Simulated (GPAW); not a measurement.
**PbSe (Clausthalite): changed settings of a GW run in GPAW**

Aim: change inputs of a GW run on PbSe (Clausthalite) and see what moves.

Method: PBE and many-body steps on it, plane waves, in GPAW 26.7.0.

## Step 1: Set-up

Symmetry: Fm-3m, No. 225, cubic system. Conventional cell: a = 6.121 Å, b = 6.121 Å, c = 6.121 Å, α = 90.00°, β = 90.00°, γ = 90.00°. Pb has 6 Se at 3.06 Å nearest. Nearest to Se lie 6 Pb at 3.06 Å. Farther neighbours and most contacts between anions are not listed.

As a file:

```
Pb Se
1.0
     0.00000    3.06065    3.06065
     3.06065    0.00000    3.06065
     3.06065    3.06065    0.00000
Pb Se
1 1
Direct
  0.00000 0.00000 0.00000
  0.50000 0.50000 0.50000
```

The cell and positions come from the Crystallography Open Database and are kept as given unless a step says otherwise. Spin-orbit coupling is left out unless a step names it.

## Step 2: Base

This step: GPAW 26.7.0; G0W0 on PBE, plane waves, PAW.

G0W0 replaces the xc potential by the self-energy, built once from these orbitals. Only a window of levels is corrected, while the sums run over the empty bands that the input names.

Input file run.py:

```python
import json
import numpy as np
from gpaw.mpi import world
from gpaw.response.g0w0 import G0W0

gw = G0W0('full.gpw',
    filename='gw',
    kpts=[0, 7],
    bands=(8, 12),
    ecut=100,
    nbands=130,
    integrate_gamma='WS',
    mpa={'npoles': 4, 'wrange': [0, 40], 'varpi': 20.0, 'eta0': 0.01, 'eta_rest': 1.0, 'alpha': 1})
gw.calculate()
res = {mode: {k: v for k, v in r.items() if k != 'sigma_eskwn'}
       for mode, r in gw.all_results.items()}

if world.rank == 0:
    with open('result.json', 'w') as f:
        json.dump(res, f, default=lambda x: x.tolist())
```

Launch:

```bash
$ mpirun -n 4 gpaw python run.py
```

Numbers of over 12 decimals in the logs are rounded to 6 here.

The program printed:

```text
Using integrator: PointIntegrator
FrequencyGridDescriptor(from 0.000+0.010j to 40.000+20.000j eV, 8 points)
Nonperiodic BCs:  [False False False]
Using integrator: PointIntegrator
FrequencyGridDescriptor(from 0.000+0.010j to 40.000+20.000j eV, 8 points)
Nonperiodic BCs:  [False False False]
  ___  _ _ _
 |   || | | |
 | | || | | |
 |__ ||_____|
 |___|

BZ k-points: Symmetries present (total): 48

  [... matrices ...]
64 k-points: 4 x 4 x 4 Monkhorst-Pack grid + [1/8,1/8,1/8]
8 k-points in the irreducible part of the Brillouin zone
       k-points in crystal coordinates                weights
   0:     0.00000000    0.00000000    0.00000000          1/64
   1:     0.25000000    0.25000000    0.00000000          6/64
   2:     0.25000000    0.25000000    0.25000000          8/64
   3:     0.50000000    0.25000000   -0.25000000          6/64
   4:     0.50000000    0.25000000    0.25000000         12/64
   5:     0.50000000    0.50000000    0.00000000          3/64
   6:     0.50000000    0.50000000    0.25000000         24/64
   7:     0.50000000    0.50000000    0.50000000          4/64

Distributing spins, k-points and bands (1 x 2 x 4) over 4 processes
Number of blocks: 1

Quasi particle states:
k-points (IBZ indices): [0, 7]
Band range: (8, 12)
  [... matrices ...]
Computational parameters:
Plane wave cut-off: 100 eV
Number of bands: 130
Coulomb cutoff: None
Broadening: 0.1 eV

fxc modes: GW
Kernel: RPA
Using multipole approximation:
  Number of poles: 4
  Energy range: Re(E[-1]) = 1.470 Hartree
  Imaginary range: Im(E[-1]) = 0.735 Hartree
  Imaginary shift: Im(E[1]) = 0.037 Hartree
  Imaginary Origin shift: Im(E[0])= 0.000 Hartree
Summing all q:

Calculating screened Coulomb potential
No Coulomb truncation
FrequencyGridDescriptor(from 0.000+0.010j to 40.000+20.000j eV, 8 points)
Removing empty qpoint cache files...

Calculating chi0 body with:
    Ground state adapter containing:
    Number of spins: 1
    Number of kpoints: 64
    Number of irreducible kpoints: 8
    Number of completely occupied states: 10
    Number of partially occupied states: 10
    Occupied states memory: 2.109375 M / cpu

    Linear response parametrization:
    q_c: [0.0, 0.0, 0.0]
    Number of frequency points: 8
    Planewave cutoff: 100.0
    Number of bands: 130
    Number of planewaves: 137
    Broadening (eta): 1e-06
    comm.size: 4
    kncomm.size: 4
    blockcomm.size: 1

    Memory estimate of potentially large arrays:
        chi0_wGG: 2.291138 M / cpu
Integrating chi0 body.

Symmetries of q_c:
    Direct symmetries (Uq -> q): 48
    Indirect symmetries (TUq -> q): 0
In total 48 allowed symmetries.

  [... matrices ...]
8 groups of equivalent kpoints. 87.5% reduction.

Integral kind: response function
Integrating chi0 head and wings.

Symmetries of q_c:
    Direct symmetries (Uq -> q): 48
    Indirect symmetries (TUq -> q): 0
In total 48 allowed symmetries.

  [... matrices ...]
8 groups of equivalent kpoints. 87.5% reduction.

Integral kind: response function wings

Calculating chi0 body with:
    Ground state adapter containing:
    Number of spins: 1
    Number of kpoints: 64
    Number of irreducible kpoints: 8
    Number of completely occupied states: 10
    Number of partially occupied states: 10
    Occupied states memory: 2.109375 M / cpu

    Linear response parametrization:
[... the further q-points ...]

Results:
f:      Occupation numbers
eps:     KS-eigenvalues [eV]
vxc:     KS vxc [eV]
exx:     Exact exchange [eV]
sigma:   Self-energies [eV]
dsigma:  Self-energy derivatives
Z:       Renormalization factors
qp:      QP-energies [eV]

k-point 0 (0): (0.000, 0.000, 0.000)                GW
band       f     eps     vxc     exx   sigma  dsigma       Z      qp
                                                                   GW
   8   1.000   4.214 -14.165 -16.750   2.194  -0.383   0.723   3.931
   9   1.000   4.214 -14.165 -16.750   2.194  -0.383   0.723   3.931
  10   0.000  10.793 -13.474  -8.567  -4.722  -0.386   0.722  10.926
  11   0.000  10.793 -13.474  -8.567  -4.722  -0.386   0.722  10.926

k-point 1 (7): (0.500, 0.500, 0.500)                GW
band       f     eps     vxc     exx   sigma  dsigma       Z      qp
                                                                   GW
   8   1.000   4.628 -14.794 -17.183   1.984  -0.364   0.733   4.331
   9   1.000   6.140 -15.903 -16.812   0.797  -0.321   0.757   6.055
  10   0.000   6.385 -11.271  -8.143  -3.180  -0.284   0.779   6.344
  11   0.000   7.779 -11.907  -8.446  -3.439  -0.295   0.772   7.796
```

Wall time 54 s (4 MPI ranks of Intel Xeon Platinum 8375C at 2.90GHz (Ice Lake), shared host); peak memory 1.3 GiB; 3.6 min of CPU time.

This step gave:

```yaml
g0w0_gap_on_the_points_computed: 0.2890 eV
least_direct_g0w0_gap_on_the_computed_points: 0.2890 eV
z_at_the_valence_top: 0.7573
z_at_the_conduction_bottom: 0.7788
starting_gap_on_the_mesh: 0.2446 eV
k_of_the_valence_top: 0.5, 0.5, 0.5
k_of_the_conduction_bottom: 0.5, 0.5, 0.5
```

The gap on the mesh goes from 0.24 eV to 0.29 eV, a correction of +0.04 eV.

## Step 3: Number of poles

run.py: that of step 2 with these lines changed.

```diff
@@ -12,3 +12,3 @@
     integrate_gamma='WS',
-    mpa={'npoles': 4, 'wrange': [0, 40], 'varpi': 20.0, 'eta0': 0.01, 'eta_rest': 1.0, 'alpha': 1})
+    mpa={'npoles': 6, 'wrange': [0, 30], 'varpi': 20.0, 'eta0': 0.01, 'eta_rest': 1.0, 'alpha': 1})
 gw.calculate()
```

Launch:

```bash
$ mpirun -n 4 gpaw python run.py
```

The program printed:

```text
Using integrator: PointIntegrator
FrequencyGridDescriptor(from 0.000+0.010j to 30.000+20.000j eV, 12 points)
Nonperiodic BCs:  [False False False]
Using integrator: PointIntegrator
FrequencyGridDescriptor(from 0.000+0.010j to 30.000+20.000j eV, 12 points)
Nonperiodic BCs:  [False False False]
  ___  _ _ _
 |   || | | |
 | | || | | |
 |__ ||_____|
 |___|

BZ k-points: Symmetries present (total): 48

  [... matrices ...]
64 k-points: 4 x 4 x 4 Monkhorst-Pack grid + [1/8,1/8,1/8]
8 k-points in the irreducible part of the Brillouin zone
       k-points in crystal coordinates                weights
   0:     0.00000000    0.00000000    0.00000000          1/64
   1:     0.25000000    0.25000000    0.00000000          6/64
   2:     0.25000000    0.25000000    0.25000000          8/64
[...]
6:     0.50000000    0.50000000    0.25000000         24/64
   7:     0.50000000    0.50000000    0.50000000          4/64

Distributing spins, k-points and bands (1 x 2 x 4) over 4 processes
Number of blocks: 1

Quasi particle states:
k-points (IBZ indices): [0, 7]
Band range: (8, 12)
  [... matrices ...]
Computational parameters:
Plane wave cut-off: 100 eV
Number of bands: 130
Coulomb cutoff: None
Broadening: 0.1 eV

fxc modes: GW
Kernel: RPA
Using multipole approximation:
  Number of poles: 6
  Energy range: Re(E[-1]) = 1.102 Hartree
  Imaginary range: Im(E[-1]) = 0.735 Hartree
  Imaginary shift: Im(E[1]) = 0.037 Hartree
  Imaginary Origin shift: Im(E[0])= 0.000 Hartree
Summing all q:

Calculating screened Coulomb potential
No Coulomb truncation
FrequencyGridDescriptor(from 0.000+0.010j to 30.000+20.000j eV, 12 points)
Removing empty qpoint cache files...

Calculating chi0 body with:
    Ground state adapter containing:
    Number of spins: 1
[...]
Number of frequency points: 12
    Planewave cutoff: 100.0
    Number of bands: 130
    Number of planewaves: 137
    Broadening (eta): 1e-06
    comm.size: 4
    kncomm.size: 4
    blockcomm.size: 1

    Memory estimate of potentially large arrays:
        chi0_wGG: 3.436707 M / cpu
Integrating chi0 body.

Symmetries of q_c:
    Direct symmetries (Uq -> q): 48
    Indirect symmetries (TUq -> q): 0
In total 48 allowed symmetries.

  [... matrices ...]
8 groups of equivalent kpoints. 87.5% reduction.

Integral kind: response function
Integrating chi0 head and wings.

Symmetries of q_c:
    Direct symmetries (Uq -> q): 48
    Indirect symmetries (TUq -> q): 0
In total 48 allowed symmetries.

  [... matrices ...]
8 groups of equivalent kpoints. 87.5% reduction.

Integral kind: response function wings

Calculating chi0 body with:
    Ground state adapter containing:
    Number of spins: 1
    Number of kpoints: 64
    Number of irreducible kpoints: 8
    Number of completely occupied states: 10
    Number of partially occupied states: 10
    Occupied states memory: 2.109375 M / cpu

    Linear response parametrization:
[... the further q-points ...]

Results:
f:      Occupation numbers
eps:     KS-eigenvalues [eV]
vxc:     KS vxc [eV]
exx:     Exact exchange [eV]
sigma:   Self-energies [eV]
dsigma:  Self-energy derivatives
Z:       Renormalization factors
qp:      QP-energies [eV]

k-point 0 (0): (0.000, 0.000, 0.000)                GW
band       f     eps     vxc     exx   sigma  dsigma       Z      qp
                                                                   GW
   8   1.000   4.214 -14.165 -16.750   2.173  -0.370   0.730   3.913
   9   1.000   4.214 -14.165 -16.750   2.173  -0.370   0.730   3.913
  10   0.000  10.793 -13.474  -8.567  -4.796  -0.457   0.686  10.869
[...]
k-point 1 (7): (0.500, 0.500, 0.500)                GW
band       f     eps     vxc     exx   sigma  dsigma       Z      qp
                                                                   GW
[...]
10   0.000   6.385 -11.271  -8.143  -3.195  -0.272   0.786   6.332
  11   0.000   7.779 -11.907  -8.446  -3.451  -0.288   0.777   7.787
```

It took 68 s on 4 MPI ranks; peak memory 1.3 GiB; 4.5 min of CPU time.

Numbers from this step:

- G0W0 gap on the points computed: 0.2904 eV
- least direct G0W0 gap on the computed points: 0.2904 eV
- Z at the valence top: 0.7647
- Z at the conduction bottom: 0.7864
- starting gap on the mesh: 0.2446 eV
- k of the valence top: 0.5, 0.5, 0.5
- k of the conduction bottom: 0.5, 0.5, 0.5

Against G0W0 in GPAW (4×4×4 mesh, 130 bands, screening to 100 eV, multipole), the gap moves by +0.001 eV.

## Step 4: Side by side

Times are wall times on 4 MPI ranks of Intel Xeon Platinum 8375C at 2.90GHz (Ice Lake), shared host, good to a factor of about two.

```csv
run,mesh,bands,screening cutoff (eV),DFT gap (eV),gap on the mesh (eV),direct (eV),time
base,4×4×4,130,100,0.245,0.289,0.289,54 s
number of poles,4×4×4,130,100,0.245,0.290,0.290,68 s
```

## Step 5: Results

```
base            : 0.289 eV
number of poles : 0.290 eV
known limits    : not at the basis limit; model gap, bands may invert with spin-orbit coupling; no spin-orbit coupling; coarse k mesh
```

What this shows: Number of poles: +0.001 eV against base. Bands and cutoff are finite, so the gap is not at the basis limit. The miss can reach some tenths of an eV and take either sign; the mesh is an error of its own. These stock PAW sets were not made for GW; the filled d or f shell of Se lies in the frozen core, which bears on start and correction. In the G0W0 runs levels were corrected at 2 k points alone, so a gap called «on the mesh» is the least over those, and an edge elsewhere would be missed. The 4×4×4 mesh is coarse for this cell, which bears on the long-range parts of exchange and screening. Where an edge is built on 6p states of lead, bismuth or thallium, scalar-relativistic gaps usually stand too wide, by a few tenths to over one eV. With atoms this heavy and so narrow a gap, spin-orbit coupling can invert the bands. These scalar-relativistic gaps are then model values, not to be set against experiment, and a spin-orbit change taken from DFT can't simply be added.

[Paths, hosts, dates, memory and timing lines, banners, echoed tables and standing remarks are left out of the program output.]

[Logs are printed without paths, hosts, clocks, repeated set-up lines and the standing remarks that a program may print on its own settings, such as how far it seeks lower states.]

[Runs of the session that timed out or met a known fault of the program may be left out.]

[Hosts, paths, dates, database ids (printed as entryN), source tags and the programs' standing remarks are cut or masked in the printed files.]
